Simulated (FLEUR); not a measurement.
# Energy mapping worked by hand: EuCd

Aim: get Heisenberg couplings of EuCd from the energies of collinear orders, with pencil and paper, and test them on an order left out of the fit.

Main program and level: FLEUR MaX-R8.1; PBE with U = 6 eV on Eu f; all-electron FLAPW, Dirac cores, scalar-relativistic bands.

**1. Starting point**

It takes space group Pm-3m (No. 221, cubic). Conventional cell: a = 3.917 Å, b = 3.917 Å, c = 3.917 Å, α = 90.00°, β = 90.00°, γ = 90.00°. Nearest to Eu lie 8 Cd at 3.39 Å. Nearest to Cd lie 8 Eu at 3.39 Å. Farther neighbours are not listed.

The cell comes from a database of computed structures and need not be the stable phase.

**2. The parallel order**

All energies count from this run. The U counters the self-interaction that shrinks the moments of a localised shell.

The file n_mmp_mat seeds the f occupations with whole cubic orbitals by Hund's first rule, so that the U acts from the first pass. inpgen writes inp.xml from crystal.txt; cutoffs, mixing, functional, smearing and local orbitals are then set in the file. The k list default-1 (kpts.xml, not shown) is a Γ-centred 6×6×6 mesh; where the ranks do not divide the number of points, some are split in two of half the weight.

The input, inp.xml:

```
<?xml version="1.0" encoding="UTF-8" standalone="no"?>
<fleurInput fleurInputVersion="0.39">
   <comment>
      EuCd
   </comment>
   <calculationSetup>
      <cutoffs Kmax="3.6" Gmax="10.8" GmaxXC="10.8" numbands="0"/>
      <scfLoop itmax="130" minDistance="0.0001" maxIterBroyd="15" imix="Anderson" alpha="0.05" precondParam="0.0" spinf="2.0" sdNocoIR="T"/>
      <coreElectrons ctail="T" frcor="F" kcrel="0" coretail_lmax="0"/>
      <xcFunctional name="pbe" relativisticCorrections="F"/>
      <magnetism jspins="2"/>
      <soc l_soc="F" theta="0.0" phi="0.0" spav="F"/>
      <expertModes spex="0" secvar="F"/>
      <geometryOptimization l_f="F" forcealpha="1.0" forcemix="BFGS" epsdisp="0.00001" epsforce="0.00001"/>
      <ldaU l_linMix="F" mixParam="0.05" spinf="1.0"/>
   </calculationSetup>
   <cell>
      <bzIntegration valenceElectrons="35.0" mode="hist" fermiSmearingEnergy="0.00110248">
         <kPointListSelection listName="default-1"/>
         <xi:include xmlns:xi="http://www.w3.org/2001/XInclude" href="kpts.xml"> </xi:include>
      </bzIntegration>
      <xi:include xmlns:xi="http://www.w3.org/2001/XInclude" href="sym.xml"> </xi:include>
      <bulkLattice scale="1.0">
         <bravaisMatrix>
            <row-1>    7.4017821048317192     0.0000000000000000     0.0000000000000000</row-1>
            <row-2>    0.0000000000000000     7.4017821048317192     0.0000000000000000</row-2>
            <row-3>    0.0000000000000000     0.0000000000000000     7.4017821048317192</row-3>
         </bravaisMatrix>
      </bulkLattice>
   </cell>
   <atomSpecies>
      <species name="Europium (7.001" element="Eu" atomicNumber="63">
         <mtSphere radius="2.8" gridPoints="925" logIncrement="0.014"/>
         <atomicCutoffs lmax="10" lnonsphr="8"/>
         <electronConfig flipSpins="F">
            <coreConfig>(1s1/2) (2s1/2) (2p1/2) (2p3/2) (3s1/2) (3p1/2) (3p3/2) (4s1/2) (3d3/2) (3d5/2) (4p1/2) (4p3/2) (4d3/2) (4d5/2)</coreConfig>
            <valenceConfig>(5s1/2) (5p1/2) (5p3/2) (6s1/2) (4f5/2) (4f7/2)</valenceConfig>
            <stateOccupation state="(4f5/2)" spinUp="3.0" spinDown="0.0"/>
            <stateOccupation state="(4f7/2)" spinUp="4.0" spinDown="0.0"/>
         </electronConfig>
         <energyParameters s="6" p="6" d="5" f="4"/>
         <ldaU l="3" U="6.0" J="0.0" l_amf="F"/>
         <lo type="SCLO" l="0" n="5" eDeriv="0"/>
         <lo type="SCLO" l="1" n="5" eDeriv="0"/>
      </species>
      <species name="Cadmium (Cd)" element="Cd" atomicNumber="48">
         <mtSphere radius="2.8" gridPoints="925" logIncrement="0.014"/>
         <atomicCutoffs lmax="10" lnonsphr="8"/>
         <electronConfig flipSpins="F">
            <coreConfig>(1s1/2) (2s1/2) (2p1/2) (2p3/2) (3s1/2) (3p1/2) (3p3/2) (4s1/2) (3d3/2) (3d5/2)</coreConfig>
            <valenceConfig>(4p1/2) (4p3/2) (5s1/2) (4d3/2) (4d5/2)</valenceConfig>
         </electronConfig>
         <energyParameters s="5" p="5" d="4" f="4"/>
         <lo type="SCLO" l="1" n="4" eDeriv="0"/>
      </species>
   </atomSpecies>
   <atomGroups>
      <atomGroup species="Europium (7.001">
         <relPos label="                   1">1.000/2.000 1.000/2.000 1.000/2.000</relPos>
         <force calculate="T" relaxXYZ="TTT"/>
      </atomGroup>
      <atomGroup species="Cadmium (Cd)">
         <relPos label="                   2">.0000000000 .0000000000 .0000000000</relPos>
         <force calculate="T" relaxXYZ="TTT"/>
      </atomGroup>
   </atomGroups>
   <output dos="F" band="F" slice="F">
      <bandDOS minEnergy="-.5*Htr" maxEnergy="0.5*Htr" sigma="0.015" storeEVData="T"/>
      <plotting iplot="0" polar="F">
         <plot TwoD="T" vec1="  1.0  0.0  0.0" vec2="  0.0  1.0  0.0" vec3="  0.0  0.0  1.0" zero="  0.0  0.0  0.0" file="plot"/>
      </plotting>
      <moessbauerParams electricFieldGradient="F" isomerShift="F" coreHyperfine="F" valenceHyperfine="F"/>
   </output>
</fleurInput>
```

The input, crystal.txt:

```
EuCd
&input film=F cartesian=F /
3.91685441000  0.00000000000  0.00000000000
0.00000000000  3.91685441000  0.00000000000
0.00000000000  0.00000000000  3.91685441000
1.8897261246
1.0 1.0 1.0

2
63 0.50000000000  0.50000000000  0.50000000000 : 7.001
48 0.00000000000  0.00000000000  0.00000000000

&kpt div1=6 div2=6 div3=6 gamma=T /
```

Started as:

```sh
OMP_NUM_THREADS=1 inpgen -f crystal.txt > inpgen.log  # inp.xml is then edited as shown
OMP_NUM_THREADS=1 mpirun -n 4 fleur_MPI > fleur.log
```

What it wrote:

```text
Welcome to FLEUR        (www.flapw.de)
      MaX-Release 8.1          (www.max-centre.eu)

 ========== k-point set info ==========
 Selected k-point list: default-1
 k-point list type: mesh
 6 x 6 x 6
 Number of k points: 20

 [... set-up left out ...]
 Iteration:     1   Distance:       4.76149166 me/bohr^3
 Iteration:     2   Distance:       4.22295071 me/bohr^3
 Iteration:     3   Distance:       2.10601991 me/bohr^3
 Iteration:     4   Distance:       0.90223834 me/bohr^3
 Iteration:     5   Distance:       0.33793274 me/bohr^3
[...]
[... left out ...]
            <freeEnergy value="-16448.5217850524"/>
            <extrapolationTo0K value="-16448.5217337370"/>
         </totalEnergy>
         [... left out ...]
         <ldaUDensityMatrixConvergence>
            <distance spin="1" distance="0.000001"/>
            <distance spin="2" distance="0.000000"/>
         </ldaUDensityMatrixConvergence>
         <densityConvergence units="me/bohr^3">
            <chargeDensity spin="1" distance="0.0000204424"/>
            <chargeDensity spin="2" distance="0.0000128928"/>
            <overallChargeDensity distance="0.0000270417"/>
            <spinDensity distance="0.0000209041"/>
         </densityConvergence>
      </iteration>
```

Elapsed: 13 s, on 4 MPI ranks of Intel Xeon Platinum 8375C at 2.90GHz (Ice Lake), shared host; peak memory 0.28 GiB.

Spin moment in the muffin-tin sphere by atom:

```csv
atom,spin moment in the muffin-tin sphere (μB)
Eu1,6.95
Cd2,-0.02
```

Numbers from this step:

| Property | Result |
| --- | --- |
| free energy | -447587.0795 eV |
| program's band gap on this mesh (in a metal only a level spacing) | 0 eV |
| magnetization | 7.044 μB |
| final state | ferromagnetic |

After 14 cycles the largest moment stands at 6.95 μB.

**3. The orders used for the fit**

The other orders were run with the same settings, on meshes that hold the same points. Free energies are divided by the number of Eu atoms; q is in fractions of the reciprocal vectors of the first run's cell.

```csv
order,atoms,mesh,free energy (eV),eV per Eu,largest moment (μB)
F +,2,6×6×6,-447587.0795,-447587.0795,6.95
"AF q=(0,1/2,1/2) +-",4,6×3×6,-895174.1974,-447587.0987,7.01
```

**4. Counting neighbours**

With E = −Σ J e_i·e_j over ordered pairs of unit vectors, turning a neighbour from parallel to opposed costs 2J a Eu atom. So an order lies 2 Σ n J over the parallel one, n being the opposed neighbours in each shell.

```csv
shell,distance (Å),neighbours,"opposed in AF q=(0,1/2,1/2) +-","opposed in AF q=(0,0,1/2) +-"
J1,3.92,6,4,2
J2,5.54,12,8,8
```

Only J1 is kept.

**5. Solving**

```
2 × 4 × J1 = -19.2 meV    (AF q=(0,1/2,1/2) +-)
J1 = -2.40 meV
```

**6. The test**

The couplings now give the orders that were left out:

```
2 × 2 × (-2.40) = -9.6 meV    (AF q=(0,0,1/2) +-)
```

The runs themselves:

```csv
order,atoms,mesh,free energy (eV),eV per Eu,largest moment (μB),over the parallel order (meV),foretold (meV)
"AF q=(0,0,1/2) +-",4,6×6×3,-895174.1803,-447587.0901,6.99,-10.7,-9.6
```

**7. What came out**

| Quantity | Value |
| --- | --- |
| effective coupling of the reversed pairs, counted on J1 (Eu–Eu at 3.92 Å) | -2.4 meV |
| largest miss on the orders left out | 1.1 meV |

The model misses the order left out by 1.1 meV, 5.7 % of the largest distance from the parallel order, so it holds on this test. The largest moments of the orders differ by 0.78 % of the greatest. One difference fixes one number: it sums all reversed shells and need not be the coupling of the nearest one, even in sign. The f shell is half filled, so the spin-only picture is fair.

[Logs and program files are shortened in this print: banners, set-up blocks, solver, clock and traceback lines can be left out without a mark of their own.]

[Logs are printed without paths, hosts, clocks, repeated set-up lines and the standing remarks that a program may print on its own settings, such as how far it seeks lower states.]

[Hosts, paths, dates, database ids (printed as entryN), source tags and the programs' standing remarks are cut or masked in the printed files.]

[Where a cell is said to come from a database of computed structures, the database is the Materials Project.]
